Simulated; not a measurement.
**Magnetic state of Mn3SnN from several starts**

Aim: find out whether Mn3SnN carries moments, and which collinear order costs least.

Calculated with an electronic-structure code; PBEsol; plane-wave spin-polarised DFT, collinear, PAW, self-consistent single point; PAW set soft_1.

## 1. The starting structure

Symmetry: Pm-3m, No. 221, cubic system. Conventional cell: a = 4.060 Å, b = 4.060 Å, c = 4.060 Å, α = 90.00°, β = 90.00°, γ = 90.00°. Nearest to Mn lie 2 N at 2.03 Å. Sn has 12 Mn at 2.87 Å nearest. N has 6 Mn at 2.03 Å nearest. Farther neighbours and most contacts between anions are not listed.

## 2. Start 1: ferro +++

The first start has every moment pointing the same way.

File input.yaml:

```yaml
crystal:
  lattice:
    - [4.06, 0.0, 0.0]
    - [0.0, 4.06, 0.0]
    - [0.0, 0.0, 4.06]
  atoms:
    - { symbol: Mn, position: [0.0, 0.5, 0.5], spin: 3.5 }
    - { symbol: Mn, position: [0.5, 0.0, 0.5], spin: 3.5 }
    - { symbol: Mn, position: [0.5, 0.5, 0.0], spin: 3.5 }
    - { symbol: Sn, position: [0.0, 0.0, 0.0] }
    - { symbol: "N", position: [0.5, 0.5, 0.5] }
magnetization:
  spin_polarized: true
kpoints:
  mp_grid: { grid: [10, 10, 10] }
hamiltonian:
  xc: pbesol
  pseudopotentials: { kind: paw, paw: { folder: soft_1 }, xc_functional: pbe }
scf:
  occupations: { method: fermi_dirac, width: 0.1 }
  lower_state_search: "off"
checkpoint:
  write: ground.run
  compress: false
  write_wavefunctions: false
  write_every: 100000
output:
  write_density: true
  write_potential: true
  elf: true
  volumetric_format: npy
```

Started as:

```sh
dft run input.yaml --threads 4 --pin off --max-ram 8192MiB --backend cpu --events-out ev --progress --plain --runs-dir out
```

Numbers of over 12 decimals in the logs are rounded to 6 here.

Log:

```text
Engine: dft, aarch64-unknown-linux-gnu
Pseudopotentials: kind: paw
Pseudopotential: Mn, paw, valence charge 15, recommended cutoff 420 eV (normal), soft_1/Mn.paw
Pseudopotential: Sn, paw, valence charge 14, recommended cutoff 420 eV (normal), soft_1/Sn.paw
Pseudopotential: N, paw, valence charge 5, recommended cutoff 420 eV (normal), soft_1/N.paw
Functional definition: PBEsol
  exchange = pbesol_x
  correlation = pbesol_c
Crystal: 5 atoms, lattice volume = 66.923 Å³
Basis set: ecut = 420 eV, 1357 PW (Γ)
Bands: 45, of which v1, the nominal top of the filled ones, is band 32 counted from 1 (31 counted from 0)
Symmetry: 48 space group operations
Space group: Pm-3m (ITA 221), of the structure as read, at distance tolerance 4.1e-5 Å
Magnetic group: BNS 221.92 (UNI 1594), of the structure as read, at distance tolerance 4.1e-5 Å
k-points: 56 of 1000
Non-local potential: Mn, projectors of the file, l = 0: 3, l = 1: 2, l = 2: 3, l = 3: 1
Non-local potential: Sn, projectors of the file, l = 0: 2, l = 1: 2, l = 2: 2, l = 3: 1
Non-local potential: N, projectors of the file, l = 0: 2, l = 1: 2, l = 2: 1
PAW form: soft (Blöchl's): semilocal exchange-correlation on the pseudo side does not see the compensation charge
PAW frozen core: Mn, regenerated for the run's functional, and the local potential with it (the file was generated under x = pbe(κ = 0.804, μ = 0.219515), c = pbe(β = 0.066725))
PAW frozen core: Sn, regenerated for the run's functional, and the local potential with it (the file was generated under x = pbe(κ = 0.804, μ = 0.219515), c = pbe(β = 0.066725))
PAW frozen core: N, regenerated for the run's functional, and the local potential with it (the file was generated under x = pbe(κ = 0.804, μ = 0.219515), c = pbe(β = 0.066725))
PAW one-centre angular grid: Mn, 590 points (default); XC on 64 Gauss nodes
PAW one-centre angular grid: Sn, 590 points (default); XC on 64 Gauss nodes
PAW one-centre angular grid: N, 110 points (default); XC on 64 Gauss nodes
Initial density: superposition of atomic densities (chi_scale 0.1, normalization cell, long waves kept (reshape's long-wave potential 0.01 eV rms))
Starting moments: Σ|m| = 10.5 μB on 3 of 5 sites
Initial wavefunctions: pseudopotential atomic-orbital guess
Functional: x = pbesol(κ = 0.804, μ = 0.123457), c = pbesol(β = 0.046)
SCF iter   1: F=—  HF=-17936.308496 eV  |F-HF|=—  |Δ(HF+E_count)|=         —  Δρ=7.46e-2 (↑4.65e-2 ↓7.46e-2)  dr2=8.81e0  dr2_m=4.39e-1  M=8.403 μB ∫|m|=8.972 μB  β_m=0.30  ethr=3.10e-3  ⟨swp⟩=6.2  Hψ=18149  notcnv=0  defer=13
preconditioner: auto → Kerker (q_TF=auto, 2.708 Å⁻¹)  [metal: Δε(μ)=0.003 eV  Ē_g=11.691 eV  σ=0.100 eV  W_gap=0.01  n_scr=26 (ndim 8)  ℏωp=28.7 eV  f_vac=0.000  D(μ)=5.95/eV (n_scr^D=80)]
spin=Collinear: Kerker preconditioning applied to the charge; magnetization (m = ρ↑ − ρ↓) channel mixes plain (no charge-response kernel on spin).
SCF iter   2: F=—  HF=-17935.200030 eV  |F-HF|=—  |Δ(HF+E_count)|=    1.11e0  Δρ=3.28e-2 (↑2.40e-2 ↓3.28e-2)  dr2=1.16e0  dr2_m=3.31e-1  M=8.694 μB ∫|m|=9.175 μB  β_m=0.30  ethr=3.10e-3  ⟨swp⟩=2.4  Hψ=9004  notcnv=0  defer=213
Mixer restart at iter 2: flushing history
spin-set hold released at iteration 2 (the charge has settled, or the pull on large starting moments outlasts its swing): the magnetisation degrees of freedom join the quasi-Newton model from the next iteration; the mixer history was flushed
SCF iter   3: F=—  HF=-17935.097666 eV  |F-HF|=—  |Δ(HF+E_count)|=   1.02e-1  Δρ=2.35e-2 (↑2.00e-2 ↓2.35e-2)  dr2=5.85e-1  dr2_m=2.11e-1  M=8.617 μB ∫|m|=9.106 μB  β_m=0.65  ethr=1.81e-3  ⟨swp⟩=2.0  Hψ=5990  notcnv=0  defer=206
SCF iter   4: F=—  HF=-17935.000070 eV  |F-HF|=—  |Δ(HF+E_count)|=   9.76e-2  Δρ=9.03e-3 (↑4.14e-3 ↓9.03e-3)  dr2=8.02e-2  dr2_m=1.57e-2  M=8.258 μB ∫|m|=8.813 μB  β_m=0.64  ethr=9.14e-4  ⟨swp⟩=2.6  Hψ=8101  notcnv=0  defer=206
SCF iter   5: F=—  HF=-17934.992728 eV  |F-HF|=—  |Δ(HF+E_count)|=   7.34e-3  Δρ=8.85e-3 (↑8.85e-3 ↓1.83e-3)  dr2=5.36e-2  dr2_m=9.38e-3  M=8.161 μB ∫|m|=8.705 μB  β_m=0.78  ethr=1.25e-4  ⟨swp⟩=2.4  Hψ=8780  notcnv=0  defer=187
SCF iter   6: F=—  HF=-17934.987163 eV  |F-HF|=—  |Δ(HF+E_count)|=   5.56e-3  Δρ=1.73e-3 (↑1.73e-3 ↓1.23e-3)  dr2=2.23e-3  dr2_m=7.48e-4  M=8.066 μB ∫|m|=8.620 μB  β_m=0.76  ethr=8.37e-5  ⟨swp⟩=2.3  Hψ=7557  notcnv=0  defer=186
SCF iter   7: F=—  HF=-17934.986483 eV  |F-HF|=—  |Δ(HF+E_count)|=   6.80e-4  Δρ=1.02e-3 (↑5.16e-4 ↓1.02e-3)  dr2=4.23e-4  dr2_m=3.20e-4  M=8.015 μB ∫|m|=8.575 μB  β_m=0.88  ethr=3.49e-6  ⟨swp⟩=2.0  Hψ=6753  notcnv=0  defer=186
SCF iter   8: F=—  HF=-17934.986564 eV  |F-HF|=—  |Δ(HF+E_count)|=   8.07e-5  Δρ=4.29e-4 (↑2.02e-4 ↓4.29e-4)  dr2=6.85e-5  dr2_m=4.81e-5  M=7.993 μB ∫|m|=8.553 μB  β_m=0.89  ethr=6.61e-7  ⟨swp⟩=2.1  Hψ=6550  notcnv=0  defer=186
SCF iter   9: F=—  HF=-17934.986583 eV  |F-HF|=—  |Δ(HF+E_count)|=   1.91e-5  Δρ=3.08e-4 (↑3.08e-4 ↓1.00e-4)  dr2=4.27e-5  dr2_m=2.29e-5  M=7.978 μB ∫|m|=8.539 μB  β_m=0.94  ethr=1.07e-7  ⟨swp⟩=2.0  Hψ=7203  notcnv=0  defer=186
SCF iter  10: F=—  HF=-17934.986586 eV  |F-HF|=—  |Δ(HF+E_count)|=   2.91e-6  Δρ=1.04e-4 (↑1.04e-4 ↓2.67e-5)  dr2=8.17e-6  dr2_m=1.82e-6  M=7.969 μB ∫|m|=8.531 μB  β_m=0.97  ethr=6.68e-8  ⟨swp⟩=1.9  Hψ=6245  notcnv=0  defer=186
SCF iter  11: F=-17934.986585 eV  HF=-17934.986586 eV  |F-HF|=8.30e-8  |Δ(HF+E_count)|=   6.40e-7  Δρ=1.08e-5 (↑1.08e-5 ↓7.89e-6)  dr2=8.87e-8  dr2_m=3.91e-8  M=7.965 μB ∫|m|=8.528 μB  ethr=1.56e-10  ⟨swp⟩=7.8  Hψ=18454  notcnv=0
SCF 1 converged in 11 iterations: F = -17934.986585 eV  dr2 = 8.87e-8
  greatest PAW one-centre occupation: 1.001 electrons in one spin orbital (limit 2), on the Mn atom at site 0 (counted from 0), in its partial waves of l = 1
SCF converged after 11 iterations
Magnetization: 7.9649 μB (35.9824 up, 28.0176 down)
Absolute magnetization: 8.5310 μB (∫|ρ↑−ρ↓|, with the PAW one-centre terms)
Spin contamination: 0.1643 ħ² per cell (⟨S²⟩ above its minimum at these occupations)
Per-site moments (μB) at R_I (Å): [(2.402220, 0.837375), (2.402220, 0.837375), (2.402220, 0.837375), (-0.112218, 1.184227), (-0.074361, 0.837375)]
Free energy (F): -17934.986585 eV
Harris-Foulkes:  -17934.986586 eV  (|F-HF|=8.30e-8)
Internal energy: -17934.767815 eV  (E = F + TS)
E sigma→0 (E₀):  -17934.877200 eV
Entropy (-TS):   -0.218770 eV (-43.754 meV/atom)
Fermi energy:    15.592382 eV
--- Per-component energies (eV) ---
  E_band       = -674.589554
  E_kinetic    = 1250.026072
  E_local      = -7381.123516  (includes V_loc(G=0)·N_el)
  E_nonlocal   = 1574.038374
  E_hartree    = 2928.921974
  E_xc         = -506.539225
  E_vxc        = -570.121847  (∫ρ·V_xc dr)
  E_paw        = -8320.830446  (= ΣΔE_a)
  E_vpaw       = -1405.257555  (= ΣTr[D̂ρ^β])
  E_aug_tail   = 0.001434  (compensation charges beyond the density's cutoff)
  E_ewald      = -7480.084373
  E_core_change = 0.821890  (= ΣΔE_core)
  E_smearing   = -0.218770  (= −TS)
  E_closure    = 0.000000  (closes the sum)
  Σ components = -17934.986585   (vs F -17934.986585, Δ=0.00e0)
--- Band table (eV; the first three rows and the last of 112) ---
  k-point 0 ↑: bands = [... 28 lower, 13.8738, 13.8738, 14.2871, 14.2871, 14.9027, 15.0233, 15.0233, 15.0233, ... 9 higher]
  k-point 1 ↑: bands = [... 28 lower, 13.8392, 13.8497, 14.1514, 14.2866, 14.8610, 15.0200, 15.0200, 15.0234, ... 9 higher]
  k-point 2 ↑: bands = [... 28 lower, 13.7879, 13.7994, 13.7994, 14.2828, 14.7399, 15.0153, 15.0153, 15.0237, ... 9 higher]
  k-point 55 ↓: bands = [... 28 lower, 15.6581, 15.6581, 15.6581, 16.8327, 16.8327, 17.6257, 17.6257, 17.6257, ... 9 higher]
```

The job ended after 7.7 s (4 threads of Arm Neoverse V1, shared host; peak memory 0.52 GiB).

Site moment by atom:

| atom | site moment (μB) |
| --- | --- |
| Mn1 | 2.40 |
| Mn2 | 2.40 |
| Mn3 | 2.40 |
| Sn4 | -0.11 |
| N5 | -0.07 |

The run ends ferromagnetic, with moments up to 2.40 μB.

Spin density in the ac plane at fractional y = 0.500, with atoms of Mn and N within 0.2 Å of it.

Values in e/Å³, 14 rows by 14 columns, each cell a mean:
```
 0.0  0.0  0.0  0.0  0.2  0.8  2.5  3.3  1.8  0.6  0.1  0.0  0.0  0.0
 0.0  0.0  0.0  0.0  0.1  0.4  0.8  0.9  0.6  0.3  0.1  0.0  0.0  0.0
 0.0  0.0  0.0  0.0  0.0  0.1  0.1  0.1  0.1  0.1  0.0  0.0  0.0  0.0
 0.1  0.1  0.1  0.0  0.0  0.0  0.0  0.0  0.0  0.0  0.0  0.0  0.1  0.1
 0.7  0.5  0.2  0.0  0.0  0.0  0.0  0.0  0.0  0.0  0.0  0.1  0.3  0.6
 2.5  1.4  0.3  0.1  0.0  0.0 -0.1 -0.1  0.0  0.0  0.0  0.1  0.6  1.8
 4.9  2.5  0.4  0.1  0.0  0.0 -0.1 -0.1 -0.1  0.0  0.0  0.1  0.9  3.3
 3.7  2.0  0.4  0.1  0.0  0.0 -0.1 -0.1 -0.1  0.0  0.0  0.1  0.8  2.5
 1.0  0.7  0.2  0.1  0.0  0.0  0.0  0.0  0.0  0.0  0.0  0.1  0.4  0.8
 0.3  0.2  0.1  0.0  0.0  0.0  0.0  0.0  0.0  0.0  0.0  0.0  0.1  0.2
 0.1  0.0  0.0  0.0  0.0  0.1  0.1  0.1  0.1  0.0  0.0  0.0  0.0  0.0
 0.0  0.0  0.0  0.0  0.1  0.2  0.4  0.4  0.3  0.2  0.1  0.0  0.0  0.0
 0.0  0.0  0.0  0.0  0.2  0.7  2.0  2.5  1.4  0.5  0.1  0.0  0.0  0.0
 0.0  0.0  0.0  0.1  0.3  1.0  3.7  4.9  2.5  0.7  0.1  0.0  0.0  0.0
```
Columns run along a (4.1 Å), rows up along c (4.1 Å). Atoms in or near the plane, at fractional coordinates: Mn at (0.00, 0.50), Mn at (0.50, 0.00), N at (0.50, 0.50).

Valence density in the ac plane at fractional y = 0.500, with atoms of Mn and N within 0.2 Å of it. It is the smooth field of the valence electrons, not physical close to the nuclei.

Values in e/Å³, 14 rows by 14 columns, each cell a mean:
```
 0  0  0  0  1  4 14 18  9  3  0  0  0  0
 0  0  0  0  1  2  5  6  3  1  0  0  0  0
 0  0  0  0  0  0  1  1  1  0  0  0  0  0
 1  0  0  0  0  0  1  1  1  0  0  0  0  0
 4  2  1  0  0  1  1  2  1  1  0  0  1  3
13  8  2  1  1  1  3  3  2  1  1  1  3  9
25 14  3  1  1  2  3  3  3  2  1  1  6 18
19 11  2  1  1  2  3  3  3  1  1  1  5 14
 5  3  1  0  0  1  2  2  1  1  0  0  2  4
 1  1  0  0  0  0  1  1  1  0  0  0  1  1
 0  0  0  0  0  0  1  1  1  0  0  0  0  0
 0  0  0  0  0  1  2  3  2  1  0  0  0  0
 0  0  0  0  1  3 11 14  8  2  0  0  0  0
 0  0  0  0  1  5 19 25 13  4  1  0  0  0
```
Columns run along a (4.1 Å), rows up along c (4.1 Å). Atoms in or near the plane, at fractional coordinates: Mn at (0.00, 0.50), Mn at (0.50, 0.00), N at (0.50, 0.50).

ELF in the ac plane at fractional y = 0.500, with atoms of Mn and N within 0.2 Å of it. It is the smooth field of the valence electrons, not physical close to the nuclei.

Values, 14 rows by 14 columns, each cell a mean:
```
0.27 0.27 0.24 0.17 0.25 0.45 0.66 0.71 0.59 0.40 0.19 0.19 0.26 0.27
0.25 0.26 0.25 0.19 0.19 0.31 0.44 0.47 0.40 0.28 0.17 0.21 0.27 0.26
0.18 0.20 0.22 0.21 0.16 0.15 0.18 0.18 0.17 0.15 0.18 0.22 0.21 0.19
0.20 0.18 0.17 0.19 0.26 0.32 0.40 0.42 0.37 0.31 0.23 0.18 0.17 0.19
0.43 0.38 0.20 0.16 0.45 0.69 0.78 0.78 0.76 0.64 0.31 0.15 0.28 0.40
0.64 0.56 0.28 0.17 0.57 0.77 0.64 0.55 0.72 0.76 0.37 0.17 0.40 0.59
0.78 0.67 0.32 0.18 0.63 0.77 0.34 0.12 0.55 0.78 0.42 0.18 0.47 0.71
0.72 0.63 0.31 0.17 0.61 0.78 0.50 0.34 0.64 0.78 0.40 0.18 0.44 0.66
0.49 0.43 0.23 0.16 0.48 0.72 0.78 0.77 0.77 0.69 0.32 0.15 0.31 0.45
0.27 0.24 0.17 0.17 0.33 0.48 0.61 0.63 0.57 0.45 0.26 0.16 0.19 0.25
0.17 0.18 0.21 0.21 0.17 0.16 0.17 0.18 0.17 0.16 0.19 0.21 0.19 0.17
0.23 0.24 0.25 0.21 0.17 0.23 0.31 0.32 0.28 0.20 0.17 0.22 0.25 0.24
0.27 0.27 0.24 0.18 0.24 0.43 0.63 0.67 0.56 0.38 0.18 0.20 0.26 0.27
0.27 0.27 0.23 0.17 0.27 0.49 0.72 0.78 0.64 0.43 0.20 0.18 0.25 0.27
```
Columns run along a (4.1 Å), rows up along c (4.1 Å). Atoms in or near the plane, at fractional coordinates: Mn at (0.00, 0.50), Mn at (0.50, 0.00), N at (0.50, 0.50).

## 3. Run 2 (ferri ++−)

Now an order with opposed moments, at the same cutoff and smearing.

input.yaml, the sections that differ from step 2:

```yaml
crystal:
  lattice:
    - [4.06, 0.0, 0.0]
    - [0.0, 4.06, 0.0]
    - [0.0, 0.0, 4.06]
  atoms:
    - { symbol: Mn, position: [0.0, 0.5, 0.5], spin: 3.5 }
    - { symbol: Mn, position: [0.5, 0.0, 0.5], spin: 3.5 }
    - { symbol: Mn, position: [0.5, 0.5, 0.0], spin: -3.5 }
    - { symbol: Sn, position: [0.0, 0.0, 0.0] }
    - { symbol: "N", position: [0.5, 0.5, 0.5] }
# magnetization, kpoints, hamiltonian, scf, checkpoint: as in step 2
# output: removed
```

Log:

```text
[...]
Crystal: 5 atoms, lattice volume = 66.923 Å³
Basis set: ecut = 420 eV, 1357 PW (Γ)
Bands: 45, of which v1, the nominal top of the filled ones, is band 32 counted from 1 (31 counted from 0)
Symmetry: 16 space group operations
[...]
k-points: 126 of 1000
[...]
Starting moments: Σ|m| = 10.5 μB on 3 of 5 sites
[...]
SCF iter   1: F=—  HF=-17936.570918 eV  |F-HF|=—  |Δ(HF+E_count)|=         —  Δρ=5.73e-2 (↑5.36e-2 ↓5.73e-2)  dr2=7.41e0  dr2_m=2.53e-1  M=2.963 μB ∫|m|=9.321 μB  β_m=0.30  ethr=3.10e-3  ⟨swp⟩=5.9  Hψ=40698  notcnv=0  defer=120
[...]
SCF iter  16: F=-17935.445630 eV  HF=-17935.445630 eV  |F-HF|=4.55e-9  |Δ(HF+E_count)|=   2.17e-8  Δρ=1.72e-6 (↑1.72e-6 ↓1.26e-6)  dr2=5.55e-9  dr2_m=1.96e-10  M=2.903 μB ∫|m|=9.225 μB  ethr=4.51e-11  ⟨swp⟩=2.1  Hψ=20511  notcnv=0
SCF 1 converged in 16 iterations: F = -17935.445630 eV  dr2 = 5.55e-9
[...]
SCF converged after 16 iterations
an eigenvalue changed by more than its tolerance at an iteration that met the thresholds in force, so the SCF went on 2 times, its first undamped step at iteration 13: the last check found none over its tolerance
Magnetization: 2.9031 μB (33.4515 up, 30.5485 down)
Absolute magnetization: 9.2337 μB (∫|ρ↑−ρ↓|, with the PAW one-centre terms)
[...]
Per-site moments (μB) at R_I (Å): [(2.577341, 0.837375), (2.577341, 0.837375), (-2.547041, 0.837375), (-0.035430, 1.184227), (-0.030470, 0.837375)]
Free energy (F): -17935.445630 eV
[...]
Internal energy: -17935.304593 eV  (E = F + TS)
E sigma→0 (E₀):  -17935.375112 eV
Entropy (-TS):   -0.141036 eV (-28.207 meV/atom)
Fermi energy:    15.538488 eV
[...]
```

It took 21 s on 4 threads; peak memory 0.75 GiB.

Site moment by atom:

| atom | site moment (μB) |
| --- | --- |
| Mn1 | 2.58 |
| Mn2 | 2.58 |
| Mn3 | -2.55 |
| Sn4 | -0.04 |
| N5 | -0.03 |

The run ends ferrimagnetic, with moments up to 2.58 μB, 91.8 meV an atom below the first run in free energy.

[end of part 1 of 2]

[Logs and program files are shortened in this print: banners, set-up blocks, solver, clock and traceback lines can be left out without a mark of their own.]

[Logs are printed without paths, hosts, clocks, repeated set-up lines and the standing remarks that a program may print on its own settings, such as how far it seeks lower states.]

[Hosts, paths, dates, database ids (printed as entryN), source tags and the programs' standing remarks are cut or masked in the printed files.]

[Where a cell is said to come from a database of computed structures, the database is the Materials Project.]
